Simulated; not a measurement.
## Formation energy and levels of the substitutional impurity N_O in ZrO2 (P2_1/c)

Charge states of N_O in ZrO2 (P2_1/c), set against the band edges. Model: a cell of 96 host atoms with 1 O taken out and 1 N put in.

Method: place-levels on r2SCAN runs: charge-transition levels and formation energies with image-charge correction and potential alignment at the atomic sites; PAW set soft_1.

### 1. Starting point

The cell holds 96 atoms: 32 Zr, 63 O and 1 N. Cell: a = 10.304 Å, b = 10.454 Å, c = 10.658 Å, α = 90.0°, β = 99.4°, γ = 90.0°. It derives from ZrO2 (space group P2_1/c). Nearest the centre at fractional (0.465, 0.417, 0.578): N24 at 0.00 Å, Zr14 at 2.05 Å, Zr88 at 2.07 Å, Zr1 at 2.16 Å, O10 at 2.55 Å, O77 at 2.58 Å, O23 at 2.80 Å, O11 at 2.80 Å.

Known beforehand: the electronic dielectric constant, principal values (4.99, 5.46, 5.48), and the static one, principal values (17.55, 22.75, 24.92), computed on the host (DFPT, PBEsol, on the r2SCAN cell), and a cell off the functional's own equilibrium shifts the ionic part.

The cell's shortest repeat is 10.3 Å.

### 2. Charge states

Levels follow from differences of total energies between charge states, each relaxed by itself.

Each atom starts 0.05 Å or so off its site in a random direction. Forces are taken at one point at (¼, ¼, ¼). The cell holds 1 electron more than the neutral one, with a uniform background that keeps it neutral on the whole.

The sampling was tested on the host first: at the k-points planned (1x1x1 shifted 0.25 0.25 0.25) its energy lies 0.000 eV an atom from the dense-mesh value, under the bound of 0.02 eV set for this test; that bounds the host's error, not the defect's.

One of the inputs; charge, spin and start change from state to state.

qm1.relax/input.yaml

```yaml
crystal:
  lattice:
    - [5.15224356, 0.0, 0.00176417]
    - [0.0, 5.22701853, 0.0]
    - [-0.87177064, 0.0, 5.25741753]
  atoms:
    - { symbol: Zr, position: [0.7238563, 0.95788826, 0.79024022] }
    - { symbol: Zr, position: [0.7238563, 0.54211174, 0.29024022] }
    - { symbol: Zr, position: [0.2761437, 0.45788826, 0.70975978] }
    - { symbol: Zr, position: [0.2761437, 0.04211174, 0.20975978] }
    - { symbol: O, position: [0.06920479, 0.16631108, 0.84402479] }
    - { symbol: O, position: [0.06920479, 0.33368892, 0.34402479] }
    - { symbol: O, position: [0.55039684, 0.25737204, 0.0220931] }
    - { symbol: O, position: [0.44960316, 0.75737204, 0.4779069] }
    - { symbol: O, position: [0.55039684, 0.24262796, 0.5220931] }
    - { symbol: O, position: [0.44960316, 0.74262796, 0.9779069] }
    - { symbol: O, position: [0.93079521, 0.66631108, 0.65597521] }
    - { symbol: O, position: [0.93079521, 0.83368892, 0.15597521] }
  supercell: [2, 2, 2]
  defects: [{ substitution: { at: 23, symbol: "N" } }]
total_charge: -1
basis:
  ecutwfc: 500
  xc_grid: 2
hamiltonian:
  xc: r2scan
  pseudopotentials: { kind: paw, paw: { folder: soft_1 } }
kpoints:
  mp_grid: { grid: [1, 1, 1], shift: [0.25, 0.25, 0.25] }
scf:
  occupations: { method: fixed }
  max_iter: 80
output:
  forces: true
  charged_corrections:
    epsilon: [[5.41, 0.0, 0.17], [0.0, 5.46, 0.0], [0.17, 0.0, 5.06]]
    static_epsilon: [[24.57, 0.0, 1.56], [0.0, 22.75, 0.0], [1.56, 0.0, 17.9]]
relax:
  f_tol: 0.02
  max_steps: 80
  random_displacement: { amplitude: 0.05, seed: 5875 }
checkpoint:
  write: "../qm1.relax.run"
  compress: false
  write_wavefunctions: true
  write_every: 100000
```

Started as:

```bash
$ dft run input.yaml --threads 8 --pin off --max-ram 15073MiB --backend cpu --events-out ev --progress --plain --runs-dir out
```

Defect states can disperse in a cell of this size, so the energy is taken again at a 2×2×2 shifted mesh, on the relaxed structure.

The run of this state that the levels use, under r2SCAN:

qm1.point/input.yaml

```yaml
crystal:
  checkpoint: "../qm1.relax.run"
  host: checkpoint
total_charge: -1
basis:
  ecutwfc: 500
  xc_grid: 2
hamiltonian:
  xc: r2scan
  pseudopotentials: { kind: paw, paw: { folder: soft_1 } }
kpoints:
  mp_grid: { grid: [2, 2, 2], shift: [0.5, 0.5, 0.5] }
scf:
  occupations: { method: fermi_dirac, width: 0.01 }
  max_iter: 80
output:
  forces: true
  eigenvalues: true
  charged_corrections:
    epsilon: [[5.41, 0.0, 0.17], [0.0, 5.46, 0.0], [0.17, 0.0, 5.06]]
    static_epsilon: [[24.57, 0.0, 1.56], [0.0, 22.75, 0.0], [1.56, 0.0, 17.9]]
    defect_position: [0.465398, 0.416844, 0.577988]
  eigenstates: { localisation: true }
  populations: true
  band_densities: [{ bands: [v1, v1] }, { bands: [c1, c1] }]
  write_density: true
  write_potential: true
  volumetric_format: npy
checkpoint:
  read: "../qm1.relax.run"
  write: "../qm1.point.run"
  compress: false
  write_wavefunctions: false
  write_every: 100000
```

Relaxations under r2SCAN at one point at (¼, ¼, ¼); times on 8 threads of Arm Neoverse V2, shared host:

| charge | moment (μB) | occupations | outcome | steps | largest displacement against the far atoms (Å) | time |
| --- | --- | --- | --- | --- | --- | --- |
| −1 | 0 | fixed | converged | 6 | 0.09 | 2.5 min |
| 0 | 1 | fixed | converged | 8 | 0.09 | 6.4 min |
| +1 | 0 | fixed | converged | 9 | 0.14 | 4 min |
| +1 | 2 | fixed | converged | 9 | 0.24 | 8.4 min |

Single points under r2SCAN at a 2×2×2 shifted mesh; times on 8 threads of Arm Neoverse V2, shared host:

| charge | moment (μB) | occupations | outcome | time |
| --- | --- | --- | --- | --- |
| −1 | 0 | fermi-dirac | converged | 2.2 min |
| 0 | 1 | fermi-dirac | converged | 4.5 min |
| +1 | 0 | fermi-dirac | converged | 2.5 min |
| +1 | 2 | fermi-dirac | converged | 4.9 min |

Distances (Å) from N24 to the nearest atoms after relaxation with r2SCAN:

```
charge  moment (μB)       1.       2.       3.      4.      5.      6.
    −1            0  Zr 2.00  Zr 2.02  Zr 2.10  O 2.61  O 2.63  O 2.86
     0            1  Zr 2.12  Zr 2.12  Zr 2.21  O 2.61  O 2.64  O 2.80
    +1            0  Zr 2.15  Zr 2.17  Zr 2.26  O 2.62  O 2.64  O 2.67
    +1            2  Zr 2.18  Zr 2.18  Zr 2.49  O 2.58  O 2.63  O 2.66
```

### 3. Placing the levels, r2SCAN

A charged cell interacts with its images and the background, and its potential has another zero than the host's. place-levels removes the first by a point-charge model, screened by the static dielectric constant since the ions have relaxed around the charge, and the second by comparing potentials at atoms far from the defect.

The host is a run of the defect-free crystal in the same cutoffs, grids and k-points, so that basis and sampling errors cancel in part in the differences. The host is run in a cell of 12 atoms on a matching mesh. Its band edges are searched through the zone by a band path, so the gap is smaller than, or equal to, that on the mesh. Chemical potentials are energies per atom of O (O2 molecule) and N (N2 molecule), run with the same functional and cutoff.

levels.point.yaml

```yaml
host:
  run: host.point.run
states: [qm1.point.run, q0_M1.point.run, qp1.point.run, qp1_M2.point.run]
geometry_from:
  qm1.point.run: qm1.relax.run
  q0_M1.point.run: q0_M1.relax.run
  qp1.point.run: qp1.relax.run
  qp1_M2.point.run: qp1_M2.relax.run
  host.point.run: host.relax.run
chemical_potentials:
  O:
    energy: -565.989614
    dataset: <sha256 of the dataset>
  "N":
    energy: -384.814403
    dataset: "<sha256 of the dataset>"
epsilon:
  - [5.41, 0.0, 0.17]
  - [0.0, 5.46, 0.0]
  - [0.17, 0.0, 5.06]
static_epsilon:
  - [24.57, 0.0, 1.56]
  - [0.0, 22.75, 0.0]
  - [1.56, 0.0, 17.9]
vertical:
  - { from: qm1.point.run, to: qm1.point_neutral.run }
  - { from: qp1.point.run, to: qp1.point_neutral.run }
  - { from: qp1_M2.point.run, to: qp1_M2.point_neutral.run }
```

Started as:

```bash
$ dft place-levels levels.point.yaml -- --threads 8 --pin off --max-ram 15073MiB
```

Numbers of over 12 decimals in the logs are rounded to 6 here.

Log:

```text
[... repeated set-up lines and file paths are left out, and long positions are rounded to six places ...]
(+1/0) 0.788 eV above the valence edge, 3.370 eV under the conduction edge
(0/-1) 1.327 eV above the valence edge, 2.831 eV under the conduction edge
formation energy of charge +1: +4.725 eV with the Fermi level at the valence edge
formation energy of charge 0: +5.513 eV with the Fermi level at the valence edge
formation energy of charge -1: +6.840 eV with the Fermi level at the valence edge
vertical -1 to 0: no energy, since no alignment is typed
  the change from vertical[0].from (qm1.point.run) to vertical[0].to (qm1.point_neutral.run): by its potential at epsilon [[5.41, 0, 0.17], [0, 5.46, 0], [0.17, 0, 5.06]] it stands at 0.462 0.409 0.580, with an rms radius of about 1.7 Å (0.7 1.2 1.0 Å across [...]
vertical +1 to 0: no energy, since no alignment is typed
  the change from vertical[1].from (qp1.point.run) to vertical[1].to (qp1.point_neutral.run): by its spins about the atoms it stands at 0.476 0.409 0.583, with an rms radius of about 1.7 Å (0.9 1.1 1.0 Å across the planes of the cell's vectors); [...]
vertical +1 to 0: no energy, since no alignment is typed
  the change from vertical[2].from (qp1_M2.point.run) to vertical[2].to (qp1_M2.point_neutral.run): by its potential at epsilon [[5.41, 0, 0.17], [0, 5.46, 0], [0.17, 0, 5.06]] it stands at 0.468 0.411 0.587, with an rms radius of about 1.4 Å (0.6 0.5 1.1 Å [...]
  edges by r2scan, gap 4.159 eV; the host is sampled to repeats of 27.12 Å
  the defect's cells are sampled to repeats of 27.12 Å, like sampling
  charge +1: -170648.3913 eV with its correction of +0.082 eV, at epsilon [[24.57, 0, 1.56], [0, 22.75, 0], [1.56, 0, 17.9]], aligned at sites: -0.0088 eV, mean over 49 atomic sites at or beyond 5.15 Å from the defect at [0.4654, 0.4168, 0.5780], with [...]
  charge 0: +0.000 eV for its dipole among its images, +0.002 omitted
  charge -1: -170626.2266 eV with its correction of +0.078 eV, at epsilon [[24.57, 0, 1.56], [0, 22.75, 0], [1.56, 0, 17.9]], aligned at sites: +0.0129 eV, mean over 49 atomic sites at or beyond 5.15 Å from the defect at [0.4654, 0.4168, 0.5780], with [...]
  charge +1: states[2] (qp1.point.run) stands 0.970 eV higher, with a moment of 0.00 μB against 2.00
  of states[3] (qp1_M2.point.run): stability_check_not_made
  of states[1] (q0_M1.point.run): stability_check_not_made
  of vertical[0].to (qm1.point_neutral.run): stability_check_not_made
  of vertical[1].to (qp1.point_neutral.run): stability_check_not_made
  of vertical[2].from (qp1_M2.point.run): stability_check_not_made
  of vertical[2].to (qp1_M2.point_neutral.run): it set out from the moments of a save, which an earlier run chose (saved_moments_taken); stability_check_not_made
```

It took 0.48 s on 8 threads of Arm Neoverse V2, shared host.

Levels between the charges placed, in eV above the valence top:

```
        gap (eV)  (+1/0)  (0/−1)
r2SCAN      4.16    0.79    1.33
```

Corrections by state:

```csv
charge,moment (μB),image terms and alignment (eV),band filling (eV),ε used,"over the lowest of its charge, as the program ranks them, band filling apart (eV)"
+1,2.0,0.082,-,"principal values (17.55, 22.75, 24.92)",0.000
0,1.0,0.000,-,-,0.000
−1,0.0,0.078,-,"principal values (17.55, 22.75, 24.92)",0.000
+1,0.0,0.066,-,"principal values (17.55, 22.75, 24.92)",0.970
```

The charged structures listed were also run neutral, and place-levels reads from each pair, by the potential or the spins, how wide the charge is by which they differ; that can be the carrier of either run.

```csv
charge,rms radius (Å),spread where it is widest against the cell (Å),wide from (Å),reading
+1,1.4,1.12,1.82,narrow
−1,1.7,1.18,1.81,narrow
```

The neutral runs of these pairs need not share the spin of the lowest neutral state, and very wide values only mean spread over the cell.

From the program's caveats on the states, each cut to its opening words:

- charge +1 (2 μB), 0 (1 μB): flagged: stability check not made

Chemical potentials of the elements' reference phases, run alike. Formation energy by charge state (elemental references; gap 4.16 eV):

| charge | at valence top (eV) | at conduction bottom (eV) | correction included (eV) |
| --- | --- | --- | --- |
| +1 | 4.72 | 8.88 | 0.08 |
| 0 | 5.51 | 5.51 | 0.00 |
| −1 | 6.84 | 2.68 | 0.08 |

| Fermi level (eV) | lowest formation energy (eV) |
| --- | --- |
| 0.00 | 4.72 |
| 0.38 | 5.10 |
| 0.76 | 5.48 |
| 1.13 | 5.51 |
| 1.51 | 5.33 |
| 1.89 | 4.95 |
| 2.27 | 4.57 |
| 2.65 | 4.19 |
| 3.03 | 3.81 |
| 3.40 | 3.44 |
| 3.78 | 3.06 |
| 4.16 | 2.68 |

### 4. The same at the relaxations' own k-points

The relaxations' own energies give the levels at their sampling, for comparison.

levels.relax_mesh.yaml

```yaml
host:
  run: host.relax.run
states: [qm1.relax.run, q0_M1.relax.run, qp1.relax.run, qp1_M2.relax.run]
chemical_potentials:
  O:
    energy: -565.989614
    dataset: <sha256 of the dataset>
  "N":
    energy: -384.814403
    dataset: "<sha256 of the dataset>"
```

Started as:

```bash
$ dft place-levels levels.relax_mesh.yaml -- --threads 8 --pin off --max-ram 15073MiB
```

Log:

```text
(+1/0) 0.788 eV above the valence edge, 3.370 eV under the conduction edge
(0/-1) 1.327 eV above the valence edge, 2.832 eV under the conduction edge
formation energy of charge +1: +4.724 eV with the Fermi level at the valence edge
formation energy of charge 0: +5.513 eV with the Fermi level at the valence edge
formation energy of charge -1: +6.839 eV with the Fermi level at the valence edge
  edges by r2scan, gap 4.159 eV; the host is sampled to repeats of 14.68 Å
[... the lines on each state left out ...]
```

Wall time 0.14 s (8 threads).

Levels between neighbouring charges, in eV above the valence top:

```
                        gap (eV)  (+1/0)  (0/−1)
one point at (¼, ¼, ¼)      4.16    0.79    1.33
  a 2×2×2 shifted mesh      4.16    0.79    1.33
```

Going from one point at (¼, ¼, ¼) to a 2×2×2 shifted mesh moves the levels that carry no band-filling term by up to 0.00 eV and formation energies against the elements by up to 0.00 eV.

### 5. What came out

```yaml
gap_of_the_host: 4.16 eV (r2SCAN)
level_plus_1_over_0: 0.79 eV above the valence top
level_0_minus_1: 1.33 eV above the valence top
lowest_of_the_charges_placed_just_above_the_valence_top_0p02_ev: +1
lowest_of_the_charges_placed_just_below_the_conduction_bottom_0p02_ev: −1
lowest_formation_energy_at_mid_gap_of_the_charges_run_elemental_references: 4.76 eV
```

In words: Of the charges placed (−1, 0 and +1), the lowest changes at 0.79 eV (+1/0) and 1.33 eV (0/−1) above the valence top, in a gap of 4.16 eV. Charges above +1 and below −1 were not placed, so these runs say nothing of levels that involve them. States placed: +1 at 2 μB and 0 μB; 0 at 1 μB; −1 at 0 μB. Other spin states or structures, where not listed, weren't placed. N is taken at its element; compounds, which aren't counted here, bound the chemical potentials and would shift these formation energies. Going from one point at (¼, ¼, ¼) to a 2×2×2 shifted mesh moves the levels that carry no band-filling term by up to 0.00 eV and formation energies against the elements by up to 0.00 eV. What this leaves open: r2SCAN makes the gap too small and tends to spread out bound carriers; where a gas molecule sets a chemical potential or the host's formation energy, its binding is uncorrected.

[Logs are printed without paths, hosts, clocks, repeated set-up lines and the standing remarks that a program may print on its own settings, such as how far it seeks lower states.]

[Hosts, paths, dates, database ids (printed as entryN), source tags and the programs' standing remarks are cut or masked in the printed files.]

[Where a table of states has a column of steps, it counts the stored structures, which are thinned; the runs took as many ionic steps or more.]

[A defect's name tells the site on which it was built; relaxed atoms can leave that site.]

[For some hosts the program warned that the k-mesh of the response run may be too coarse for force constants and the static dielectric constant; such warnings are not shown here.]
